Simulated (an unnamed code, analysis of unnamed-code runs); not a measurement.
**Does Se_P go to the (011) surface of CdP2?**

Question: does neutral Se_P prefer the (011) surface of CdP2 or the inside, and by how much? The same defect is put at one site in each of several layers from the top towards the middle of one slab. Model: a cell of 48 host atoms with 1 P taken out and 1 Se put in.

Method: plane-wave PAW DFT, PBEsol; a slab with vacuum, neutral defects, in the unnamed code.

### 1. The starting structure

The cell holds 48 atoms: 16 Cd, 31 P and 1 Se. Its edges and angles: a = 10.395 Å, b = 11.328 Å, c = 22.000 Å, α = 90.0°, β = 90.0°, γ = 90.0°. It derives from CdP2 (space group Pna2_1), repeated 2×1×1. Vacuum lies along c. Nearest the centre at fractional (0.747, 0.312, 0.657): Se47 at 0.00 Å, P41 at 2.18 Å, Cd29 at 2.63 Å, Cd30 at 2.64 Å, Cd31 at 2.70 Å, P23 at 3.72 Å, P42 at 3.93 Å, P46 at 3.95 Å.

Coordinates:

```xyz
48
Lattice="10.3950 0.0000 0.0000 0.0000 11.3278 0.0000 0.0000 0.0000 22.0000" Properties=species:S:1:pos:R:3
Cd    0.9784    9.7073   10.0511
Cd    4.0006    0.6603    7.7499
Cd    0.9843    3.6144    8.8788
Cd    3.7567    6.6363    8.5173
Cd    1.4849    1.0135   14.2346
Cd    3.5752    3.1875   12.3623
Cd    1.1046    6.3538   13.5625
Cd    4.1649    9.2147   13.1281
P     2.7830    0.2476   10.0030
P     2.0016   10.0606    7.0495
P     3.0471    4.4052    7.6038
P     0.5257    5.9184    9.9872
P     2.1171    7.3990   10.3507
P     4.5752    3.0748    7.5510
P     1.8233    2.0635   10.7235
P     3.6228    8.7618    7.2111
P     2.7994    3.0514   14.8396
P     0.1552    1.4768   12.0657
P     3.1866    7.0089   12.2168
P     0.5069    8.6634   14.2988
P     2.0802    9.9395   14.4072
P     4.7602    5.4806   11.8874
P     1.0101    4.2216   14.8205
P     4.4651   10.9602   11.3131
Cd    6.1180    9.8438    9.5906
Cd    9.5058    0.6232    7.7573
Cd    6.6821    3.7746    8.7718
Cd    9.3191    7.1328    8.3856
Cd    6.8900    1.0692   14.2220
Cd    8.7078    3.3125   12.0041
Cd    6.7633    5.8763   13.5658
Cd    8.7490    9.4397   13.1945
P     8.0389    0.2771    9.8605
P     5.3724    9.9884    7.1200
P     8.8576    4.4113    7.7322
P     5.7262    5.8651    9.9349
P     7.2134    7.5166   10.0148
P    10.0110    2.9331    6.7787
P     6.9923    2.0300   10.5901
P    10.3727    9.4899    7.6207
P     9.7926    2.9095   14.9603
P     5.4723    1.3962   12.0850
P     8.2226    7.2489   11.9239
P     6.3101    8.6046   14.2881
P     7.3743   10.1150   15.2915
P     9.7464    5.6522   11.7813
Se    7.7656    3.5337   14.4564
P     9.5539   11.0044   11.3658
```

The cell's shortest repeat is 10.4 Å.

### 2. The clean slab

The slab is cut stoichiometric, symmetric and without a dipole, at the in-plane lattice of the database's bulk structure, and all its atoms relax. Miller indices refer to pymatgen's conventional standard cell, whose axes can be ordered otherwise than in the space-group symbol.

The input, slab/input.yaml:

```yaml
crystal:
  lattice:
    - [5.197511, 0.0, 0.0]
    - [0.0, 11.327761, 0.0]
    - [0.0, 0.0, 22.0]
  atoms:
    - { symbol: Cd, position: [0.2477379, 0.8648458, 0.4464918] }
    - { symbol: Cd, position: [0.7477379, 0.0544027, 0.3368844] }
    - { symbol: Cd, position: [0.2477379, 0.3188505, 0.403136] }
    - { symbol: Cd, position: [0.7477379, 0.600398, 0.3802401] }
    - { symbol: Cd, position: [0.2477379, 0.0946579, 0.6631156] }
    - { symbol: Cd, position: [0.7477379, 0.2842148, 0.5535082] }
    - { symbol: Cd, position: [0.2477379, 0.5486626, 0.6197599] }
    - { symbol: Cd, position: [0.7477379, 0.8302101, 0.596864] }
    - { symbol: P, position: [0.5981211, 0.0276927, 0.4497509] }
    - { symbol: P, position: [0.0981211, 0.8915557, 0.3336252] }
    - { symbol: P, position: [0.5981211, 0.4015231, 0.3308218] }
    - { symbol: P, position: [0.0981211, 0.5177254, 0.4525544] }
    - { symbol: P, position: [0.401442, 0.652676, 0.4613275] }
    - { symbol: P, position: [0.901442, 0.2665725, 0.3220487] }
    - { symbol: P, position: [0.401442, 0.1799553, 0.4870413] }
    - { symbol: P, position: [0.901442, 0.7392932, 0.2963349] }
    - { symbol: P, position: [0.5981211, 0.2575049, 0.6663748] }
    - { symbol: P, position: [0.0981211, 0.1213679, 0.5502491] }
    - { symbol: P, position: [0.5981211, 0.6313352, 0.5474456] }
    - { symbol: P, position: [0.0981211, 0.7475375, 0.6691782] }
    - { symbol: P, position: [0.401442, 0.8824881, 0.6779513] }
    - { symbol: P, position: [0.901442, 0.4963846, 0.5386725] }
    - { symbol: P, position: [0.401442, 0.4097674, 0.7036651] }
    - { symbol: P, position: [0.901442, 0.9691053, 0.5129587] }
basis:
  ecutwfc: 420
  xc_grid: 2
hamiltonian:
  xc: pbesol
  pseudopotentials: { kind: paw, paw: { folder: soft_1 }, xc_functional: pbe }
kpoints:
  mp_grid: { grid: [4, 2, 1] }
scf:
  occupations: { method: fermi_dirac, width: 0.01 }
  max_iter: 100
relax:
  f_tol: 0.01
  max_steps: 100
  random_displacement: { amplitude: 0.03, seed: 4119 }
output:
  forces: true
  eigenvalues: true
```

The run is started by

```sh
dft run input.yaml --threads 32 --pin off --max-ram 84787MiB --backend cuda --events-out ev --progress --plain --runs-dir out --max-vram 78GiB
```

Numbers of over 12 decimals in the logs are rounded to 6 here.

What it wrote:

```text
[...]
Engine: dft, aarch64-unknown-linux-gnu
[...]
Pseudopotential: Cd, paw, valence charge 20, recommended cutoff 420 eV (normal), soft_1/Cd.paw
Pseudopotential: P, paw, valence charge 5, recommended cutoff 420 eV (normal), soft_1/P.paw
Functional definition: PBEsol
[...]
Crystal: 24 atoms, lattice volume = 1295.276 Å³
Basis set: ecut = 420 eV, 25341 PW (Γ), exchange–correlation on 72×160×300 points (8 copies of the dense FFT grid, shifted against one another)
Bands: 144, of which v1, the nominal top of the filled ones, is band 120 counted from 1 (119 counted from 0)
[...]
k-points: 6 of 8 (time reversal used)
[...]
Functional: x = pbesol(κ = 0.804, μ = 0.123457), c = pbesol(β = 0.046)
[...]
relax step   1: F+E_penalty+E_count = -77306.24383337 eV  Δ(F+E_penalty+E_count) = +0.000e0 eV  max|allowed force component| = 1.630e0 eV/Å  Δτ_max = 0.0000 Å  (12 SCF iters, dr2 threshold 2.50e-6 eV, [...]
[...]
preconditioner: auto → LDOS  [insulator: Δε(μ)=0.047 eV  Ē_g=9.304 eV  σ=0.010 eV  W_gap=0.83  n_scr=190 (ndim 8)  ℏωp=13.7 eV  f_vac=0.519  D(μ)=6.94/eV (n_scr^D=16)  ε∞_Penn≈3.2  β→1.0]
[...]
SCF 2 converged in 7 iterations: F = -77307.271144 eV  dr2 = 6.37e-5
[...]
relax step   4: F+E_penalty+E_count = -77307.89350701 eV  Δ(F+E_penalty+E_count) = -2.481e-1 eV  max|allowed force component| = 2.134e-1 eV/Å  Δτ_max = 0.1998 Å  (7 SCF iters, dr2 threshold 5.01e-5 eV [...]
[...]
SCF 9 converged in 8 iterations: F = -77308.453700 eV  dr2 = 3.97e-6
[...]
SCF 11 converged in 11 iterations: F = -77308.463297 eV  dr2 = 1.88e-8
[...]
SCF 13 converged in 7 iterations: F = -77308.464073 eV  dr2 = 2.66e-8
[...]
SCF converged after 7 iterations
[...]
--- Relaxed structure (13 steps of the walk, 12 accepted, 0 SCFs on fresh bases) ---
[...]
```

It took 9.9 s on 1 × NVIDIA GB200 with 32 threads of Arm Neoverse V2, shared host; peak memory 1.3 GiB.

The steps of the relaxation:

```csv
step,energy less that of the first step (eV),largest force component (eV/Å)
1,0.0000,1.6303
2,-1.0273,0.7351
3,-1.4015,0.4965
4,-1.6497,0.2134
5,-1.8560,0.2181
6,-2.0439,0.2941
7,-2.1598,0.3315
8,-2.2046,0.1613
9,-2.2099,0.1085
10,-2.2043,0.1060
11,-2.2195,0.0248
12,-2.2201,0.0162
13,-2.2202,0.0080
```

Relaxation step 10 was tried and not accepted.

The atoms that moved most (Å, from the sites as typed, ahead of the random displacement, the mean shift of all atoms taken out):

```csv
atom,dx,dy,dz,length
P23,-0.977,-0.523,-0.474,1.205
P16,-0.979,0.520,0.471,1.204
P11,0.472,-0.232,0.652,0.838
P20,0.470,0.230,-0.643,0.829
Cd5,0.551,-0.357,-0.393,0.765
Cd2,0.550,0.356,0.391,0.763
P10,-0.380,-0.177,0.299,0.515
P17,-0.376,0.176,-0.300,0.512
```

The relaxed structure:

```xyz
24
Lattice="5.1975 0.0000 0.0000 0.0000 11.3278 0.0000 0.0000 0.0000 22.0000" Properties=species:S:1:pos:R:3
Cd    1.2404    9.7424    9.9847
Cd    4.4329    0.9744    7.8043
Cd    1.3087    3.6802    8.8420
Cd    3.9612    6.8047    8.3421
Cd    1.8348    0.7173   14.1980
Cd    3.8395    3.2778   12.0163
Cd    1.3634    6.2154   13.6642
Cd    3.9113    9.3418   13.1615
P     2.9698    0.3424    9.8458
P     0.1257    9.9238    7.6407
P     3.5766    4.3183    7.9324
P     0.6377    5.9542    9.8864
P     2.2328    7.4402   10.2212
P     4.9466    3.2014    6.8326
P     1.9394    2.0554   10.7216
P     3.7021    8.8960    6.9927
P     2.7284    3.0944   14.3626
P     0.3719    1.3506   12.1572
P     3.2370    7.0675   12.1206
P     0.9762    8.6995   14.0808
P     2.3508    9.8194   15.1709
P     4.8316    5.5809   11.7860
P     1.1059    4.1210   15.0093
P     4.5385   10.9657   11.2809
```

With the common shift taken out, atoms move by up to 1.20 Å from the bulk-cut sites, and by up to 0.65 Å along the normal.

On a dense mesh the slab's energy differs by under 1 meV an atom, so the sampling is kept; the layers are compared at one sampling, where most of this error should cancel, which was not tested.

### 3. Does the supercell reconstruct?

The clean supercell is relaxed from displaced atoms, since a reconstruction that only the larger cell allows would otherwise be counted to the defect.

The input, pristine.relax/input.yaml:

```yaml
crystal:
  lattice:
    - [10.395022, 0.0, 0.0]
    - [0.0, 11.327761, 0.0]
    - [0.0, 0.0, 22.0]
  atoms:
    - { symbol: Cd, position: [0.11932178, 0.86004786, 0.45384941] }
    - { symbol: Cd, position: [0.42644119, 0.08602135, 0.35473944] }
    - { symbol: Cd, position: [0.12589285, 0.32488118, 0.40190942] }
    - { symbol: Cd, position: [0.3810687, 0.60070683, 0.37918502] }
[... 38 atom lines left out ...]
    - { symbol: P, position: [0.81139902, 0.62391069, 0.55093537] }
    - { symbol: P, position: [0.59390714, 0.76798227, 0.64003534] }
    - { symbol: P, position: [0.72614218, 0.86684683, 0.68958563] }
    - { symbol: P, position: [0.96480308, 0.49267632, 0.53572637] }
    - { symbol: P, position: [0.60638511, 0.36379871, 0.68224074] }
    - { symbol: P, position: [0.93660504, 0.96803882, 0.51276634] }
basis:
  ecutwfc: 420
  xc_grid: 2
hamiltonian:
  xc: pbesol
  pseudopotentials: { kind: paw, paw: { folder: soft_1 }, xc_functional: pbe }
kpoints:
  mp_grid: { grid: [2, 2, 1] }
scf:
  occupations: { method: fermi_dirac, width: 0.01 }
  max_iter: 100
output:
  forces: true
relax:
  f_tol: 0.015
  max_steps: 80
  random_displacement: { amplitude: 0.05, seed: 4128 }
```

What it wrote:

```text
[...]
Crystal: 48 atoms, lattice volume = 2590.551 Å³
Basis set: ecut = 420 eV, 50643 PW (Γ), exchange–correlation on 144×160×300 points (8 copies of the dense FFT grid, shifted against one another)
Bands: 288, of which v1, the nominal top of the filled ones, is band 240 counted from 1 (239 counted from 0)
[...]
k-points: 4
[...]
SCF 2 converged in 7 iterations: F = -154616.863622 eV  dr2 = 3.78e-5
[...]
SCF 3 converged in 9 iterations: F = -154616.856505 eV  dr2 = 2.06e-6
[...]
SCF 4 converged in 12 iterations: F = -154616.923582 eV  dr2 = 3.20e-8
[...]
relax step   8: F+E_penalty+E_count = -154617.15579680 eV  Δ(F+E_penalty+E_count) = -1.139e-1 eV  max|allowed force component| = 4.655e-1 eV/Å  Δτ_max = 0.1950 Å  (6 SCF iters, dr2 threshold 1.00e-4 e [...]
[...]
relax step  10: F+E_penalty+E_count = -154617.46018134 eV  Δ(F+E_penalty+E_count) = -1.631e-1 eV  max|allowed force component| = 4.985e-1 eV/Å  Δτ_max = 0.1815 Å  (7 SCF iters, dr2 threshold 1.00e-4 e [...]
[...]
relax step  26: F+E_penalty+E_count = -154619.58691366 eV  Δ(F+E_penalty+E_count) = -9.289e-4 eV  max|allowed force component| = 1.053e-2 eV/Å  Δτ_max = 0.0149 Å  (7 SCF iters, dr2 threshold 3.03e-7 e [...]
[...]
--- Relaxed structure (27 steps of the walk, 25 accepted, 0 SCFs on fresh bases) ---
[...]
```

Wall time 24 s (1 × NVIDIA GB200 with 32 threads); peak memory 1.6 GiB; 1.7 min of CPU time.

Atoms end at most 1.97 Å from the small cell's positions: the larger cell lets the slab distort, and the defects are built on the new structure.

### 4. The defect, layer by layer

Each layer's defect is relaxed from random displacements. Layer 1 is shown in full.

The input, layer1_M1.relax/input.yaml:

```yaml
crystal:
  lattice:
    - [10.395022, 0.0, 0.0]
    - [0.0, 11.327761, 0.0]
    - [0.0, 0.0, 22.0]
  atoms:
    - { symbol: Cd, position: [0.0941245, 0.85694998, 0.4568699] }
    - { symbol: Cd, position: [0.38485609, 0.05829069, 0.35226599] }
    - { symbol: Cd, position: [0.0946893, 0.31907679, 0.40358394] }
    - { symbol: Cd, position: [0.36139014, 0.58584791, 0.38714811] }
    - { symbol: Cd, position: [0.14285141, 0.08946943, 0.64702668] }
    - { symbol: Cd, position: [0.34393534, 0.28138963, 0.561924] }
    - { symbol: Cd, position: [0.10626082, 0.56090628, 0.61647788] }
    - { symbol: Cd, position: [0.40066563, 0.81346428, 0.59673013] }
    - { symbol: P, position: [0.267722, 0.02185705, 0.45468091] }
    - { symbol: P, position: [0.19255465, 0.88813553, 0.32043237] }
    - { symbol: P, position: [0.29312847, 0.38888459, 0.3456283] }
    - { symbol: P, position: [0.05056793, 0.52246671, 0.45396336] }
    - { symbol: P, position: [0.20366607, 0.65317755, 0.47048744] }
    - { symbol: P, position: [0.44013682, 0.27143596, 0.34322503] }
    - { symbol: P, position: [0.17540439, 0.18216508, 0.48743172] }
    - { symbol: P, position: [0.34851067, 0.77347858, 0.32777753] }
    - { symbol: P, position: [0.26929749, 0.26937577, 0.67452763] }
    - { symbol: P, position: [0.01492604, 0.13036846, 0.54844263] }
    - { symbol: P, position: [0.30655417, 0.61873834, 0.55530784] }
    - { symbol: P, position: [0.04875988, 0.76479323, 0.64994522] }
    - { symbol: P, position: [0.20011374, 0.87744934, 0.65487202] }
    - { symbol: P, position: [0.45793153, 0.48382294, 0.54033466] }
    - { symbol: P, position: [0.09717387, 0.37268135, 0.67365732] }
    - { symbol: P, position: [0.42954422, 0.96755618, 0.51423146] }
    - { symbol: Cd, position: [0.58855407, 0.86900002, 0.43593746] }
    - { symbol: Cd, position: [0.91446072, 0.05501386, 0.35260255] }
    - { symbol: Cd, position: [0.64281917, 0.33321454, 0.39871838] }
    - { symbol: Cd, position: [0.89649838, 0.62967837, 0.38116527] }
    - { symbol: Cd, position: [0.66281721, 0.09439055, 0.64645228] }
    - { symbol: Cd, position: [0.83769351, 0.29242302, 0.54564239] }
    - { symbol: Cd, position: [0.6506308, 0.51875093, 0.61662742] }
    - { symbol: Cd, position: [0.84165216, 0.83332648, 0.59975086] }
    - { symbol: P, position: [0.77334581, 0.0244656, 0.44820431] }
    - { symbol: P, position: [0.51682361, 0.88176422, 0.32363763] }
    - { symbol: P, position: [0.85210181, 0.38942733, 0.3514637] }
    - { symbol: P, position: [0.55085867, 0.5177645, 0.45158814] }
    - { symbol: P, position: [0.69392949, 0.66355291, 0.45521678] }
    - { symbol: P, position: [0.96305285, 0.25892591, 0.308124] }
    - { symbol: P, position: [0.67266317, 0.17920341, 0.48136679] }
    - { symbol: P, position: [0.99785524, 0.83775571, 0.34639419] }
    - { symbol: P, position: [0.94204408, 0.25684261, 0.68001138] }
    - { symbol: P, position: [0.52643241, 0.12325745, 0.5493168] }
    - { symbol: P, position: [0.79101048, 0.63992193, 0.54199645] }
    - { symbol: P, position: [0.60703372, 0.75960262, 0.64945837] }
    - { symbol: P, position: [0.70940643, 0.89293507, 0.69506763] }
    - { symbol: P, position: [0.93759808, 0.49896609, 0.53551163] }
    - { symbol: Se, position: [0.74705419, 0.3119463, 0.65711112] }
    - { symbol: P, position: [0.9190804, 0.97145754, 0.51662741] }
basis:
  ecutwfc: 420
  xc_grid: 2
hamiltonian:
  xc: pbesol
  pseudopotentials: { kind: paw, paw: { folder: soft_1 }, xc_functional: pbe }
kpoints:
  mp_grid: { grid: [2, 2, 1] }
magnetization:
  spin_polarized: true
  initial_magnetization: 1
  spin_locking: { lock_magnetization: hard }
scf:
  occupations: { method: fermi_dirac, width: 0.01 }
  max_iter: 80
output:
  forces: true
relax:
  f_tol: 0.03
  max_steps: 90
  random_displacement: { amplitude: 0.05, seed: 4120 }
```

What it wrote:

```text
[... repeated set-up lines and file paths are left out, and long positions are rounded to six places ...]
[...]
Crystal: 48 atoms, lattice volume = 2590.551 Å³
Basis set: ecut = 420 eV, 50643 PW (Γ), exchange–correlation on 144×160×300 points (8 copies of the dense FFT grid, shifted against one another)
Bands: 296, of which v1, the nominal top of the filled ones, is band 246 counted from 1 (245 counted from 0)
[...]
k-points: 4
[...]
relax step   1: F+E_penalty+E_count = -159303.46352719 eV  Δ(F+E_penalty+E_count) = +0.000e0 eV  max|allowed force component| = 1.852e0 eV/Å  Δτ_max = 0.0000 Å  (17 SCF iters, dr2 threshold 2.25e-5 eV [...]
[...]
relax step   8: F+E_penalty+E_count = -159304.38967404 eV  Δ(F+E_penalty+E_count) = -5.536e-3 eV  max|allowed force component| = 5.796e-2 eV/Å  Δτ_max = 0.0907 Å  (14 SCF iters, dr2 threshold 1.63e-6  [...]
[...]
relax step  17: F+E_penalty+E_count = -159304.49469057 eV  Δ(F+E_penalty+E_count) = +7.991e-2 eV  max|allowed force component| = 2.227e-1 eV/Å  Δτ_max = 0.1849 Å  (13 SCF iters, rejected (line search) [...]
[...]
SCF converged after 13 iterations
[...]
--- Relaxed structure (18 steps of the walk, 17 accepted, 0 SCFs on fresh bases) ---
[...]
```

Wall time 45 s (1 × NVIDIA GB200 with 32 threads); peak memory 1.9 GiB.

(Part 1 of 2 ends here.)

[Logs are printed without paths, hosts, clocks, repeated set-up lines and the standing remarks that a program may print on its own settings, such as how far it seeks lower states.]

[Hosts, paths, dates, database ids (printed as entryN), source tags and the programs' standing remarks are cut or masked in the printed files.]

[Maps of the electrostatic potential energy from the unnamed code leave out the sawtooth potential of an applied field or a dipole correction, so their vacuum need not be flat.]
